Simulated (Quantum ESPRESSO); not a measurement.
# Core-hole calculation of the S K edge in TiS2 (P-3m1), part 2 of 4

What does one-electron theory with a core hole give for the S K edge of TiS2 (P-3m1)?

Quantum ESPRESSO 7.5; X-ray absorption near-edge structure, plane-wave PAW LDA, one-electron final states by a Lanczos continued fraction.

So far. Step 2 (The field without a hole): The mesh shows no gap, so the system is treated as a metal and the core electron is put at the Fermi level (neutral cell). Step 3 (Spectrum without a core hole, S atom 2): Main maxima below 24 eV (height): 1.5 eV (1.40), 3.3 eV (2.07), 9.6 eV (1.39), 11.6 eV (1.64), 21.5 eV (1.30) and 23.0 eV (1.25).

The database entry behind the starting cell is an old determination (1949), so it need not match the best structure at ambient conditions.

## (6) The atom with a core hole

Level of this step: all-electron atom with a core hole and its PAW potential, LDA, scalar-relativistic (Quantum ESPRESSO).

The frozen core must hold the hole, so the absorber gets a data set of its own.

Input file S.lda-nl-kjpaw-1sch.ld1.in:

```
&input
   title='S', zed=16., rel=1, iswitch=3, dft='PZ',
   config='1s1 2s2 2p6 3s2 3p5 3d-1'
/
&inputp
   file_pseudopw='S.lda-nl-kjpaw-1sch.UPF', author='',
   lpaw=.true.,
   pseudotype=3,
   lloc=2,
   which_augfun='PSQ',
   rmatch_augfun_nc=.true.,
   nlcc=.true.,
   new_core_ps=.true.,
   rcore=1.5,
   tm=.true.,
   zval=7,
   lgipaw_reconstruction=.true., use_paw_as_gipaw=.true.
/
5
3S  1  0  2.00  0.00  1.50  1.70  0.0
3S  1  0  0.00  6.00  1.50  1.70  0.0
3P  2  1  5.00  0.00  1.50  1.70  0.0
3P  2  1  0.00  3.00  1.50  1.70  0.0
3D  3  2  0.00  1.50  1.60  1.60  0.0
```

Started as:

```console
ld1.x < S.lda-nl-kjpaw-1sch.ld1.in > S.lda-nl-kjpaw-1sch.ld1.out
```

The log of the run:

```text
     [... banner and references ...]
PAW data will be used for GIPAW calculation
     --------------------------- All-electron run ----------------------------

     S
     scalar relativistic calculation

     atomic number is 16.00
     dft =PZ   lsd =0 sic =0 latt =0  beta=0.20 tr2=1.0E-14
     Exchange-correlation= PZ
                           (   1   1   0   0   0   0   0)
     mesh =1151 r(mesh) =  99.72449 a.u. xmin = -7.00 dx = 0.01250
     1 Ry =  13.60569312 eV, c = 137.03599908

     n l     nl                  e(Ry)          e(Ha)          e(eV)
     1 0     1S 1( 1.00)      -188.2481       -94.1240     -2561.2453
     2 0     2S 1( 2.00)       -17.7543        -8.8771      -241.5591
     2 1     2P 1( 6.00)       -14.1126        -7.0563      -192.0117
[...]
final scf error:  5.9E-15 reached in  31 iterations

     Etot =    -614.015646 Ry,    -307.007823 Ha,   -8354.108453 eV

     Ekin =     615.127413 Ry,     307.563707 Ha,    8369.234816 eV
     Encl =   -1500.848416 Ry,    -750.424208 Ha,  -20420.082973 eV
     Eh   =     312.508739 Ry,     156.254369 Ha,    4251.897998 eV
     Exc  =     -40.803382 Ry,     -20.401691 Ha,    -555.158293 eV

     normalization and overlap integrals

     s(1S/1S) =  1.000000  <r> =   0.0954  <r2> =    0.0122  r(max) =   0.0625
     s(1S/2S) = -0.001135
     s(1S/3S) = -0.000363
     s(2S/2S) =  1.000000  <r> =   0.4577  <r2> =    0.2488  r(max) =   0.3734
     s(2S/3S) = -0.000195
     s(2P/2P) =  1.000000  <r> =   0.4094  <r2> =    0.2087  r(max) =   0.3019
     s(2P/3P) = -0.000144
     s(3S/3S) =  1.000000  <r> =   1.5705  <r2> =    2.8774  r(max) =   1.3033
     s(3P/3P) =  1.000000  <r> =   1.8394  <r2> =    4.0846  r(max) =   1.4225

[...]
final scf error:  5.9E-15 reached in  31 iterations

     Etot =    -614.015646 Ry,    -307.007823 Ha,   -8354.108453 eV

     Ekin =     615.127413 Ry,     307.563707 Ha,    8369.234816 eV
     Encl =   -1500.848416 Ry,    -750.424208 Ha,  -20420.082973 eV
     Eh   =     312.508739 Ry,     156.254369 Ha,    4251.897998 eV
     Exc  =     -40.803382 Ry,     -20.401691 Ha,    -555.158293 eV

     normalization and overlap integrals

     s(1S/1S) =  1.000000  <r> =   0.0954  <r2> =    0.0122  r(max) =   0.0625
     s(1S/2S) = -0.001135
     s(1S/3S) = -0.000363
     s(2S/2S) =  1.000000  <r> =   0.4577  <r2> =    0.2488  r(max) =   0.3734
     s(2S/3S) = -0.000195
     s(2P/2P) =  1.000000  <r> =   0.4094  <r2> =    0.2087  r(max) =   0.3019
     s(2P/3P) = -0.000144
     s(3S/3S) =  1.000000  <r> =   1.5705  <r2> =    2.8774  r(max) =   1.3033
     s(3P/3P) =  1.000000  <r> =   1.8394  <r2> =    4.0846  r(max) =   1.4225

     ------------------------ End of All-electron run ------------------------

     ---------------------- Testing the pseudopotential ----------------------

     S
     scalar relativistic calculation

     atomic number is 16.00   valence charge is  7.00
     dft = SLA  PZ   NOGX NOGC   lsd =0 sic =0 latt =0  beta=0.20 tr2=1.0E-14
     mesh =1151 r(mesh) =  99.72449 xmin = -7.00 dx = 0.01250

     n l     nl             e AE (Ry)        e PS (Ry)    De AE-PS (Ry)
     1 0     3S   1( 2.00)       -1.45077       -1.45078        0.00000
     2 1     3P   1( 5.00)       -0.64806       -0.64807        0.00000

     eps = 1.5E-17  iter =  4

     Etot =    -614.015646 Ry,    -307.007823 Ha,   -8354.108453 eV
     Etotps =   -63.747696 Ry,     -31.873848 Ha,    -867.331583 eV

     Ekin =      38.094790 Ry,      19.047395 Ha,     518.306018 eV
     Encl =     -86.334792 Ry,     -43.167396 Ha,   -1174.644681 eV
     Ehrt =      25.295685 Ry,      12.647842 Ha,     344.165322 eV
     Ecxc =     -40.803378 Ry,     -20.401689 Ha,    -555.158243 eV
     (Ecc =      -0.176558 Ry,      -0.088279 Ha,      -2.402190 eV)

     ---------------------- End of pseudopotential test ----------------------
```

Elapsed: 0.8 s, on 1 MPI rank of Intel Xeon 6975P-C (Granite Rapids), shared host; peak memory 0.12 GiB.

Removing the core electron and adding it to the valence shell costs the free atom 2471.4 eV.

## (7) Supercell with XCH, S atom 2

The holes are 5.9 Å apart. The excited electron is kept in the cell, where it fills the lowest empty states and screens the hole.

Input file scf.in:

```
&control
   calculation='scf', prefix='x', pseudo_dir='../pp', outdir='tmp', tprnfor=.true.
/
&system
   ibrav=0, nat=9, ntyp=3, nbnd=45
   ecutwfc=52, ecutrho=560
   occupations='smearing', smearing='mv', degauss=0.015
/
&electrons
   conv_thr=9.0e-08, electron_maxstep=120
   mixing_beta=0.5
/
ATOMIC_SPECIES
Ti 1.0 Ti.lda-spn-kjpaw.UPF
S0 1.0 S.lda-nl-kjpaw-1sch.UPF
S 1.0 S.lda-nl-kjpaw.UPF
CELL_PARAMETERS angstrom
  0.00000000 -5.90975736 0.00000000
  5.11800000 -2.95487868 0.00000000
  -1.70600000 2.95487868 5.69500000
ATOMIC_POSITIONS crystal
Ti   0.00000000 0.00000000 0.00000000
Ti   0.33333333 0.33333333 0.00000000
Ti   0.66666667 0.66666667 0.00000000
S0   0.91666667 0.58333333 0.75000000
S    0.25000000 0.91666667 0.75000000
S    0.58333333 0.25000000 0.75000000
S    0.75000000 0.08333333 0.25000000
S    0.08333333 0.41666667 0.25000000
S    0.41666667 0.75000000 0.25000000
K_POINTS automatic
5 5 5 0 0 0
```

Started as:

```console
OMP_NUM_THREADS=1 mpirun --oversubscribe --bind-to none -np 4 pw.x -nk 4 -in scf.in > scf.out
```

The log of the run:

```text
     [... banner and references ...]
[banner, memory and clock lines left out]
using ibrav=0 with symmetry is DISCOURAGED, use correct ibrav instead

     G-vector sticks info

     bravais-lattice index     =            0
     lattice parameter (alat)  =      11.1678  a.u.
     unit-cell volume          =    1162.4125 (a.u.)^3
     number of atoms/cell      =            9
     number of atomic types    =            3
     number of electrons       =        73.00
     number of Kohn-Sham states=           45
     kinetic-energy cutoff     =      52.0000  Ry
     charge density cutoff     =     560.0000  Ry
     scf convergence threshold =      9.0E-08
     mixing beta               =       0.5000
     number of iterations used =            8  plain     mixing
     Exchange-correlation= SLA  PZ   NOGX NOGC
                           (   1   1   0   0   0   0   0)

     celldm(1)=  11.167823  celldm(2)=   0.000000  celldm(3)=   0.000000
     celldm(4)=   0.000000  celldm(5)=   0.000000  celldm(6)=   0.000000

     crystal axes: (cart. coord. in units of alat)
               a(1) = (   0.000000  -1.000000   0.000000 )
               a(2) = (   0.866025  -0.500000   0.000000 )
               a(3) = (  -0.288675   0.500000   0.963661 )

     reciprocal axes: (cart. coord. in units 2 pi/alat)
               b(1) = ( -0.577350 -1.000000  0.345903 )
               b(2) = (  1.154701  0.000000  0.345903 )
               b(3) = (  0.000000  0.000000  1.037710 )

     PseudoPot. #1 for Ti:     Pseudo is Projector augmented-wave + core cor, Zval = 12.0

     ../pp/S.lda-nl-kjpaw-1sch.UPF
     Pseudo is Projector augmented-wave + core cor, Zval =  7.0
[...]
iteration # 14     ecut=    52.00 Ry     beta= 0.50
     Davidson diagonalization with overlap
     ethr =  2.40E-10,  avg # of iterations =  3.2

     End of self-consistent calculation

          k = 0.0000 0.0000 0.0000 (  7357 PWs)   bands (ev):

   -49.3069 -49.2924 -49.2924 -25.9683 -25.9417 -25.9417 -25.8990 -25.8351
   -25.8351 -25.8159 -25.7795 -25.7795  -8.0047  -5.5686  -4.2498  -4.0925
    -4.0856  -4.0856   1.6326   2.0195   2.0195   3.0717   3.3778   3.5495
     3.5495   4.2327   4.4563   4.4563   4.9062   4.9062   5.3562   5.3562
     5.4269   7.2973   7.3468   7.3468   8.1159   8.1159   8.4955   8.7869
     8.7869   9.0884   9.0993   9.0993   9.1370

     [... bands of 22 further k-points ...]

     the Fermi energy is     7.9204 ev

!    total energy              =    -923.87705532 Ry
     total all-electron energy =     -9707.105345 Ry
     estimated scf accuracy    <          5.6E-10 Ry
     smearing contrib. (-TS)   =      -0.00242466 Ry
     internal energy E=F+TS    =    -923.87463066 Ry

     The total energy is F=E-TS. E is the sum of the following terms:
     one-electron contribution =    -227.06960760 Ry
     hartree contribution      =     142.31899099 Ry
     xc contribution           =     -86.42297609 Ry
     ewald contribution        =    -313.98210927 Ry
     one-center paw contrib.   =    -438.71892869 Ry

     convergence has been achieved in  14 iterations

     Forces acting on atoms (cartesian axes, Ry/au):

     atom    1 type  1   force =     0.03760072   -0.02198407    0.02010491
     atom    2 type  1   force =    -0.03783912   -0.02157115    0.02010491
     atom    3 type  1   force =     0.00023840    0.04355521    0.02010491
[...]
atom    8 type  3   force =    -0.00214736   -0.00032963   -0.02127350
     atom    9 type  3   force =     0.00135915   -0.00169485   -0.02127350

     Total force =     0.094398     Total SCF correction =     0.000034

     XML data file, charge density, pseudopotentials, collected wavefunctions
```

Elapsed: 45 s, on 4 MPI ranks; peak memory 0.41 GiB.

Energy with the hole: -132071.896 eV, cores included.

(Part 2 of 4 ends here.)

[Banner, clock and machine lines of the logs are left out without a mark of their own.]

[Logs are printed without paths, hosts, clocks, repeated set-up lines and the standing remarks that a program may print on its own settings, such as how far it seeks lower states.]

[Hosts, paths, dates, database ids (printed as entryN), source tags and the programs' standing remarks are cut or masked in the printed files.]

[Lists of maxima count a maximum above −3 eV only where it reaches 4 % of the highest in the window and stands out from its surroundings by 2 % of it (1.5 % where it reaches 55 %); shoulders and weaker maxima are passed over, and of the rest the first, up to two pre-edge ones and the few strongest are named.]
